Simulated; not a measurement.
# The vacancy V_Si in ThSiO4 (I4_1/amd) at charge −1, part 2 of 2

One charge state (−1) of a vacancy in ThSiO4 (I4_1/amd), run in a cell of 48 host atoms with 1 Si taken out.

Plane-wave PAW DFT, PBEsol; relaxation and single points of a defect supercell at fixed charge in a uniform background.

So far: Set-up; Geometry, PBEsol.

## Step 3: Levels and charges at this geometry

Level of this step: plane-wave PAW DFT, PBEsol; single point of a charged defect supercell on the structure relaxed with PBEsol.

This run also reports how far each state near the gap is spread, and the spin density at the nuclei.

qm1_M3.point/input.yaml reads:

```yaml
crystal:
  checkpoint: "../qm1_M3.relax.run"
  host: checkpoint
total_charge: -1
basis:
  ecutwfc: 420
  xc_grid: 2
hamiltonian:
  xc: pbesol
kpoints:
  mp_grid: { grid: [1, 1, 1] }
magnetization:
  spin_polarized: true
  initial_magnetization: 3
  spin_locking: { lock_magnetization: hard }
scf:
  occupations: { method: fermi_dirac, width: 0.01 }
  max_iter: 80
output:
  forces: true
  eigenvalues: true
  charged_corrections:
    epsilon: [3.7, 3.7, 3.93]
    static_epsilon: [13.47, 13.47, 11.97]
    defect_position: [0.5, 0.5, 0.5]
  eigenstates: { localisation: true }
  populations: true
  efg: {}
checkpoint:
  read: "../qm1_M3.relax.run"
  write: "../qm1_M3.point.run"
  compress: false
  write_wavefunctions: false
  write_every: 100000
```

The run is started by

```
> dft run input.yaml --threads 4 --pin off --max-ram 7536MiB --backend cpu --events-out ev --progress --plain --runs-dir out
```

Numbers of over 12 decimals in the logs are rounded to 6 here.

Log:

```text
[...]
crystal.checkpoint: the structure is that of <dir>, a `relax` run, at its step 6: its result, under pbesol at a charge of -1 e; 47 atoms read, 0 with a starting moment; crystal.structure_sha256 for this input is
Th: projections on atomic orbitals take those of the free atom [Xe 4f14 5d10] 5f0 6s2 6p6 6d2 7s2, of charge +0.00 (hamiltonian.pseudopotentials.projection_atoms); [...]
Th: output.efg is read without spin–orbit coupling, which moves field gradients at and beside such atoms by some per cent and up to a factor of two; PAW files take it under magnetization.noncollinear and magnetization.spin_orbit
[...]
Crystal: 47 atoms, lattice volume = 640.664 Å³
Basis set: ecut = 420 eV, 12505 PW (Γ), exchange–correlation on 128×128×144 points (8 copies of the dense FFT grid, shifted against one another)
Bands: 207, of which v1, the nominal top of the filled ones, is band 159 counted from 1 (158 counted from 0)
Symmetry: 1 space group operations
[...]
k-points: 1
[...]
Stability of the state it starts from, as read at its close in the collinear treatment: not read negative (Ritz values of 1 − χ₀K, real part plus size of imaginary part, from 0.93 to 0.98, by its mixing steps under no symmetry); [...]
Starting moments: Σ|m| = 3 μB on 47 of 47 sites; this step starts from the density that it was given
[...]
iter 1 solved again at ethr=1.12e-11 eV; its pass at ethr=3.10e-3 eV (dr2=3.55e-8 eV) is discarded
[...]
SCF iter   4: F=-126805.786941 eV  HF=-126805.786941 eV  |F-HF|=1.09e-8  |Δ(HF+E_count)|=  5.09e-10  Δρ=1.22e-6 (↑2.00e-7 ↓1.22e-6)  dr2=1.36e-8  dr2_m=2.13e-9  M=3.000 μB ∫|m|=3.220 μB  ethr=4.10e-12  ⟨swp⟩=3.0  Hψ=790  notcnv=0
SCF 1 converged in 4 iterations: F = -126805.786941 eV  dr2 = 1.36e-8
[...]
SCF converged after 4 iterations
Magnetization: 3.0000 μB (160.0000 up, 157.0000 down)
Absolute magnetization: 3.2263 μB (∫|ρ↑−ρ↓|, with the PAW one-centre terms)
[...]
Per-site moments (μB) at R_I (Å): [(-0.000175367, 0.970357), (0.00689539, 0.944045), (-0.000177377, 0.970292), [... 44 left out ...]
Free energy (F): -126805.786941 eV
[...]
Internal energy: -126805.786875 eV  (E = F + TS)
E sigma→0 (E₀):  -126805.786908 eV
Entropy (-TS):   -0.000066 eV (-0.001 meV/atom)
Fermi energy:    7.479962 (↑ 9.771448, ↓ 7.479962) eV
[...]
--- Forces (eV/Å), atoms counted from 1 ---
  atom   1  Th    -0.00068607    -0.00260394    -0.00085953
  atom   2  Th     0.00240696    -0.00120609     0.01086779
  [... 1 atom left out ...]
  atom   4  Th    -0.00406215     0.00021337    -0.00495853
  [... 12 atoms left out ...]
  atom  17  O      0.00890223    -0.00005182     0.00051590
  [... 5 atoms left out ...]
  atom  23  O      0.00185905     0.00368894    -0.00269153
  [... 2 atoms left out ...]
  atom  26  O      0.00204017    -0.00428879    -0.00145224
  [... 3 atoms left out ...]
  atom  30  O     -0.00013842     0.00109189    -0.00489123
  [... 2 atoms left out ...]
  atom  33  O      0.00163863    -0.00829111     0.00199908
  [... 3 atoms left out ...]
  atom  37  O     -0.00858515    -0.00036617     0.00010093
  [... 2 atoms left out ...]
  atom  40  O      0.00202783     0.00055601     0.00437884
  [... 5 atoms left out ...]
  atom  46  O      0.00019276     0.00991720     0.00109430
  [... 1 atom left out ...]
  max |Σ_I F_I| component: 1.16e-4 eV/Å
--- PAW observables at the nuclei: V_zz in 10²¹ V/m², potentials from the cell's mean, atoms counted from 1 ---
  [... 2 lines on atoms farther from the defect left out ...]
  atom   2  Th V_zz =    +8.422333   η = 0.8586   by run symmetry: allowed
            electrostatic potential = -20414.872804 V   contact ρ = 31035288.492670 e/Å³   contact ρ_s (e/Å³): all electrons +2.772591, valence +2.540605
  [... 2 lines on atoms farther from the defect left out ...]
  atom   4  Th V_zz =    +8.815627   η = 0.9536   by run symmetry: allowed
[...]
atom  17  O  V_zz =    +8.607016   η = 0.6111   by run symmetry: allowed
[...]
atom  23  O  V_zz =    +4.306636   η = 0.4213   by run symmetry: allowed
[...]
atom  26  O  V_zz =    +4.306067   η = 0.4212   by run symmetry: allowed
[...]
atom  30  O  V_zz =    +8.625124   η = 0.6092   by run symmetry: allowed
[...]
atom  33  O  V_zz =    +8.581907   η = 0.6470   by run symmetry: allowed
[...]
atom  37  O  V_zz =    +4.308900   η = 0.4246   by run symmetry: allowed
[...]
atom  40  O  V_zz =    +4.308887   η = 0.4249   by run symmetry: allowed
[...]
atom  46  O  V_zz =    +8.582276   η = 0.6461   by run symmetry: allowed
[...]
F Makov-Payne    = n/a  (the rows are of the electrons' constant alone; dft place-levels tells what screens the charge)
[...]
--- Band table (eV) ---
[...]
--- Löwdin populations: 47 sites ---
  site symbol       q [e]    m [muB]
     0     Th     10.8264    -0.0019
     1     Th     10.8880    -0.0219
  [... 1 atom left out ...]
     3     Th     10.8870    -0.0222
  [... 12 atoms left out ...]
    16      O      6.3343     0.5669
  [... 5 atoms left out ...]
    22      O      6.6285     0.0351
  [... 2 atoms left out ...]
    25      O      6.6285     0.0351
  [... 3 atoms left out ...]
    29      O      6.3339     0.5672
  [... 2 atoms left out ...]
    32      O      6.3327     0.5741
  [... 3 atoms left out ...]
    36      O      6.6287     0.0354
  [... 2 atoms left out ...]
    39      O      6.6287     0.0355
  [... 5 atoms left out ...]
    45      O      6.3328     0.5738
  [... 1 atom left out ...]
  spilling = 0.006905 (of n_electrons = 317.000000)
```

The job ended after 13 s (4 threads of Arm Neoverse V2, shared host; peak memory 1.2 GiB; 43 s of CPU time).

From eigenstates.tsv, first k-point; energies on the run's zero. The participation number counts the atoms that a state is spread over, of 47; bands count from 0.

```
spin  band  energy (eV)  occupation  participation  largest share on  share
down   151        7.044        1.00           12.6               O33   0.16
down   152        7.047        1.00           12.8               O30   0.16
down   153        7.120        1.00           11.5               O17   0.17
down   154        7.120        1.00           11.6               O33   0.17
down   155        7.295        1.00           12.8               O17   0.13
down   156        7.401        1.00           13.6               O17   0.13
down   157        7.559        0.00            7.8               O33   0.18
down   158        7.853        0.00            4.8               O33   0.31
down   159        7.857        0.00            4.8               O30   0.31
down   160       12.348        0.00           14.7               Th1   0.15
down   161       12.520        0.00            6.6               Th3   0.25
  up   154        6.939        1.00           13.0               O31   0.10
  up   155        6.942        1.00           13.2               O32   0.10
  up   156        7.034        1.00           22.5               O17   0.09
  up   157        7.116        1.00           32.5               O17   0.04
  up   158        7.193        1.00           12.0               O33   0.13
  up   159        7.199        1.00           11.9               O30   0.13
  up   160       12.340        0.00           15.2               Th1   0.15
  up   161       12.515        0.00            6.6               Th1   0.25
  up   162       12.599        0.00            6.1               Th1   0.28
  up   163       12.603        0.00            9.7               Th3   0.19
  up   164       12.603        0.00            9.8               Th1   0.19
```

Under PBEsol at the zone centre alone, the highest filled state is spin down, spread over 14 of 47 atoms, and the lowest empty one, 0.16 eV above it, is spin down, spread over 8 of 47 atoms.

Löwdin populations of the atoms near the centre, and their excess over far atoms of the same element, which can also hold differences between inequivalent host sites (the log counts sites from 0):

```
atom  distance from the centre (Å)  electrons  excess
 O33                          1.81      6.333  -0.311
 O30                          1.81      6.334  -0.310
 O46                          1.81      6.333  -0.311
 O17                          1.81      6.334  -0.309
 Th2                          3.09     10.888   0.062
 Th4                          3.09     10.887   0.061
 O37                          3.51      6.629  -0.015
 O26                          3.51      6.628  -0.015
```

The largest moments in the atoms' spheres: O33 0.54, O46 0.54, O30 0.53, O17 0.53, O19 0.05, O28 0.05 μB.

Contact couplings A = (2/3) μ0 ge μB gN μN ρs / (2S h), for each element's most abundant magnetic isotope:

```
atom  isotope  distance from the centre (Å)  contact spin density (e/Å³)  A (MHz)
 Th2    229Th                          3.09                         2.77     19.7
 Th4    229Th                          3.09                         2.61     18.6
 Th8    229Th                          3.86                         1.84     13.1
 Th6    229Th                          3.87                         1.83     13.0
 Th7    229Th                          3.87                         1.78     12.7
 Th5    229Th                          3.86                         1.78     12.7
 O33      17O                          1.81                        0.344    -10.3
 O46      17O                          1.81                        0.344    -10.3
 O17      17O                          1.81                        0.341    -10.2
 O30      17O                          1.81                        0.340    -10.2
```

From the caveats of place-levels on the PBEsol run of this state at the zone centre alone, each cut to its opening words:

- charge −1 (3 μB): it parts from the run at its places by a charge that spreads by about 2.7 Å along one vector (1.4 Å or more is wide), by its potential at epsilon [3.7, 3.7, [...]
- charge −1 (3 μB): its only k-point is the zone centre, where a defect's energies can be off by tenths of an eV or more
- charge −1 (3 μB): its alignment with the host at atomic sites is doubtful: the cell is too small to show whether the defect's potential has decayed: take a larger one
- charge −1 (3 μB): flagged: stability check not made

## Step 4: Outcome

```yaml
charge: −1
total_moment: 3.00 μB, locked in the input
energy_gained_in_the_first_finished_relaxation_of_this_state_as_set_up: 1.89 eV, from the randomly displaced start
largest_displacement_from_the_ideal_sites: 0.19 Å
atoms_nearest_to_the_centre: O 1.81, O 1.81, O 1.81, O 1.81, Th 3.09, Th 3.09 Å
highest_filled_state_at_the_first_k_point: spin down, spread over 14 of 47 atoms
lowest_empty_state_at_the_first_k_point: 0.16 eV above it, spin down, spread over 8 of 47 atoms
largest_moment_in_an_atom_s_sphere: 0.54 μB on O33; 3 others come within a tenth of that
```

At charge −1 the cell relaxes by 1.89 eV from its start (a figure that depends in part on that start) in its first finished relaxation; after the last one (PBEsol) atoms stand up to 0.19 Å from the ideal sites; at the first k-point the highest filled state is spread over 14 of 47 atoms and the lowest empty one lies 0.16 eV above it. place-levels (PBEsol) holds charge −1 at 3 μB (lowest) and 1 μB (0.14 eV over the lowest), and puts (0/−1) at 0.16 eV and (−1/−2) at 0.60 eV above the valence top, with a gap of 4.98 eV. The energy fell by 1.894 eV from the randomly displaced start; against the sites as typed, O30 ends farthest off, by 0.19 Å, once the mean shift is taken out. Against a neutral run at the same places, place-levels reads the difference in charge as wide (2.69 Å where it is widest against the cell, wide from 1.36 Å); the carrier so read can be that of either run. Keep in mind: sampling at the zone centre alone can move energies of charged and open-shell states by tenths of an eV or more in cells of this size; PBEsol makes the gap too small and tends to spread out bound carriers; spin–orbit coupling, which can matter with heavy atoms, is left out.

[Logs are printed without paths, hosts, clocks, repeated set-up lines and the standing remarks that a program may print on its own settings, such as how far it seeks lower states.]

[Hosts, paths, dates, database ids (printed as entryN), source tags and the programs' standing remarks are cut or masked in the printed files.]

[A defect's name tells the site on which it was built; relaxed atoms can leave that site.]

[For some hosts the program warned that the k-mesh of the response run may be too coarse for force constants and the static dielectric constant; such warnings are not shown here.]
